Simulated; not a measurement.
# Screening in Al2ZnO4 (Gahnite), part 2 of 2

How strongly does Al2ZnO4 (Gahnite) screen? Routes: perturbation theory, a sum over states and the RPA step of G0W0.

Linear response on LDA, plane waves, PAW. Known limits of the many-body steps: not at the basis limit; d shell near the gap, gap tends to lie low.

So far. Step 2 (Response to a homogeneous field): One over ε∞ averages 0.29, somewhat over the quarter of exact exchange in PBE0. Step 3 (Independent-particle spectrum): The sum gives ε∞ = 3.59 without local fields.

## 3. Independent-particle spectrum (continued)

Level of this step: independent-particle optics on LDA, plane waves, PAW; PAW set soft_1.

The ε₂, xx=yy=zz has structure finer than the step of the table below, so its rows give means over 1 eV, whole bins alone (the curve runs from 0 to 25 eV). Peaks (eV: height): 7.5: 2.97, 11.6: 5.14.

Independent particles, no local fields, Gaussian width 0.2 eV. The ε₂, xx=yy=zz by photon energy; means over each step:

```tsv
photon energy (eV)	ε₂, xx=yy=zz
3	0
4	0.222
5	0.811
6	1.04
7	1.76
8	1.52
9	2.24
10	3.42
11	4.41
12	4.54
13	3.90
14	3.86
15	3.58
16	3.11
17	2.92
18	2.50
19	1.38
20	0.951
21	0.932
22	0.741
23	0.616
24	0.485
```

Independent particles, no local fields, Gaussian width 0.2 eV. Loss function, xx=yy=zz against photon energy; read off at these points:

```tsv
photon energy (eV)	loss function, xx=yy=zz
3.50	0
4.00	0.00699
4.50	0.0316
5.00	0.0426
5.50	0.0492
6.00	0.0533
6.50	0.0536
7.00	0.0649
7.50	0.117
8.00	0.0561
8.50	0.0666
9.00	0.0741
9.50	0.0998
10.00	0.0919
10.50	0.126
11.00	0.141
11.50	0.148
12.00	0.196
12.50	0.212
13.00	0.229
13.50	0.229
14.00	0.251
14.50	0.260
15.00	0.287
15.50	0.286
16.00	0.322
16.50	0.348
17.00	0.349
17.50	0.317
18.00	0.314
18.50	0.388
19.00	0.442
19.50	0.645
20.00	0.892
20.50	0.852
21.00	0.931
21.50	1.11
22.00	1.25
22.50	1.34
23.00	1.62
23.50	1.91
23.90	2.13
24.00	2.08
24.50	1.73
25.00	1.80
```

Independent particles, no local fields, Gaussian width 0.2 eV. ε₁, xx=yy=zz against photon energy:

```tsv
photon energy (eV)	ε₁, xx=yy=zz
0	3.52
1	3.55
2	3.64
3	3.82
4	4.41
5	4.32
6	4.30
7	4.71
8	3.64
9	4.87
10	4.99
11	3.50
12	1.75
13	1.28
14	0.867
15	0.442
16	-0.156
17	-0.0283
18	-1.23
19	-1.11
20	-0.427
21	-0.398
22	-0.236
23	-0.120
24	0.0995
25	0.145
```

## 4. RPA screening from the G0W0 run

G0W0 replaces the xc potential by the self-energy, built once from these orbitals. Only a window of levels is corrected, while the sums run over the empty bands that the input names. This step takes PAW set soft_1 files.

This step: G0W0 on LDA, plane waves, PAW; PAW set soft_1.

Input file input.yaml:

```yaml
crystal:
  lattice:
    - [0.0, 4.0427, 4.0427]
    - [4.0427, 0.0, 4.0427]
    - [4.0427, 4.0427, 0.0]
  atoms:
    - { symbol: Al, position: [0.125, 0.125, 0.125] }
    - { symbol: Al, position: [0.625, 0.125, 0.125] }
    - { symbol: Al, position: [0.125, 0.125, 0.625] }
    - { symbol: Al, position: [0.125, 0.625, 0.125] }
    - { symbol: Zn, position: [0.75, 0.75, 0.75] }
    - { symbol: Zn, position: [0.5, 0.5, 0.5] }
    - { symbol: O, position: [0.8894, 0.8894, 0.8894] }
    - { symbol: O, position: [0.9182, 0.3606, 0.3606] }
    - { symbol: O, position: [0.8894, 0.8894, 0.3318] }
    - { symbol: O, position: [0.3606, 0.9182, 0.3606] }
    - { symbol: O, position: [0.3318, 0.8894, 0.8894] }
    - { symbol: O, position: [0.3606, 0.3606, 0.3606] }
    - { symbol: O, position: [0.8894, 0.3318, 0.8894] }
    - { symbol: O, position: [0.3606, 0.3606, 0.9182] }
kpoints:
  mp_grid: { grid: [4, 4, 4] }
hamiltonian:
  xc: lda
  pseudopotentials: { kind: paw, paw: { folder: soft_1 }, xc_functional: pbe }
scf:
  occupations: { method: fixed }
gw:
  n_empty_bands: 724
  ecut_chi: 180.0
  qp_bands: [v4, c4]
  qp_kpoints: band_edges
  screening: { model: contour_deformation }
```

The run is started by

```
dft run input.yaml --threads 3 --pin off --max-ram 92160MiB --backend cuda --events-out ev --progress --plain --runs-dir out --devices 1 --max-vram 13GiB
```

Numbers of over 12 decimals in the logs are rounded to 6 here.

What it wrote:

```text
GPUs: using 1 of 1 available (devices: 1).
[...]
GPU FFT provider: cuFFT
GPU libraries: cuBLAS 13.8.2, cuFFT 12.4.0, cuSOLVER 12.3.4
Crystal: 14 atoms, lattice volume = 132.143 Å³
Basis set: ecut = 420 eV, 2637 PW (Γ)
Bands: 56, of which v1, the nominal top of the filled ones, is band 42 counted from 1 (41 counted from 0)
Symmetry: 48 space group operations
[...]
k-points: 8 of 64
[...]
0    46     14.7737    -8.3429    -4.2070   -13.8506  0.8466    16.0865    16.0744  root
[...]
7    43     13.9891   -11.5097    -4.2929   -17.3824  0.8218    15.5884    15.5688  root
     7    44     13.9891   -11.5097    -4.2929   -17.3824  0.8218    15.5884    15.5688  root
     7    45     15.5665   -10.3309    -4.4088   -16.2053  0.8247    17.0514    17.0320  root
     7    46     15.5665   -10.3309    -4.4088   -16.2053  0.8247    17.0514    17.0320  root
[key lines of the parts left out:]
SCF converged after 9 iterations
Free energy (F): -13004.661173 eV
Fermi energy:    7.098481 eV
```

Run time: 36 s. Hardware: 1 × NVIDIA H100 80GB HBM3 (shared by 6 runs) with 3 threads of AMD EPYC 7R13 (Zen 3), shared host; peak memory 2.4 GiB; 58 s of CPU time.

Numbers from this step:

* bands summed: 766
* RPA ε∞ on this mesh (eigenvalues): 3.363, 3.363, 3.363
* plane waves in the screening matrix: 725
* G0W0 gap on the mesh: 6.590 eV
* k of the valence top: 0, 0, 0
* k of the conduction bottom: 0, 0, 0
* starting gap on the mesh: 4.017 eV
* least direct G0W0 gap on the computed points: 6.590 eV

The gap on the mesh goes from 4.02 eV to 6.59 eV, a correction of +2.57 eV. Between the two edge states, bare exchange in place of the xc potential would open the gap by 11.00 eV, and correlation takes back 8.43 eV.

Mean over the mesh in bins of 0.25 1/Å. Static inverse dielectric function, diagonal against length of q+G:

```tsv
length of q+G (Å⁻¹)	static inverse dielectric function, diagonal
0.34	0.318
0.50	0.335
0.78	0.380
1.00	0.424
1.21	0.466
1.49	0.519
1.75	0.570
2.00	0.618
2.25	0.664
2.51	0.709
2.76	0.748
2.99	0.780
3.25	0.811
3.52	0.837
3.76	0.858
3.99	0.875
4.25	0.891
4.51	0.906
4.75	0.918
5.00	0.929
5.25	0.939
5.51	0.949
5.75	0.956
5.99	0.963
6.25	0.969
6.50	0.974
6.74	0.979
```

## 5. The values together

Times are wall times on 1 × NVIDIA H100 80GB HBM3 (shared by 6 runs) with 3 threads of AMD EPYC 7R13 (Zen 3), shared host, good to a factor of about two.

```tsv
method	mesh	ε∞, low	middle	high	mean	time
perturbation theory (local fields and xc kernel)	4×4×4 (response on 64 points)	3.46	3.46	3.46	3.46	27 s
sum over states (no local fields)	6×6×6	3.59	3.59	3.59	3.59	23 s
RPA with local fields, on the GW mesh	4×4×4	3.36	3.36	3.36	3.36	36 s
```

## 6. Outcome

| Property | Result |
| --- | --- |
| perturbation theory (local fields and xc kernel) | 3.46, 3.46, 3.46 |
| sum over states (no local fields) | 3.59, 3.59, 3.59 |
| RPA with local fields, on the GW mesh | 3.36, 3.36, 3.36 |

What this shows: Mean Born effective charge: Al1 2.91, Zn5 2.08, O7 -1.97 e. Distinct peaks of the ε₂, xx=yy=zz stand at 7.5 and 11.6 eV; the one at 11.6 eV is strongest. The loss function, xx=yy=zz has its highest peak at 23.9 eV. The sum without local fields gives 3.59 in the mean against 3.46 by perturbation theory; local fields lower ε∞ and the xc kernel gives part of it back, though the sum also carries the error of its own mesh. The RPA values on the 4×4×4 mesh average 0.97 times those of perturbation theory (means 3.36 and 3.46). Without the xc kernel RPA should lie a little lower, and the mean does, by little. LDA usually puts the gap too low, which tends to raise ε∞. Ions are clamped, so the lattice part of the static constant is not in these numbers.

[Paths, hosts, dates, memory and timing lines, banners, echoed tables and standing remarks are left out of the program output.]

[Logs are printed without paths, hosts, clocks, repeated set-up lines and the standing remarks that a program may print on its own settings, such as how far it seeks lower states.]

[Runs of the session that timed out or met a known fault of the program may be left out.]

[Cells called generated may have been cut or substituted from an entry of the Crystallography Open Database or the Materials Project.]

[Hosts, paths, dates, database ids (printed as entryN), source tags and the programs' standing remarks are cut or masked in the printed files.]
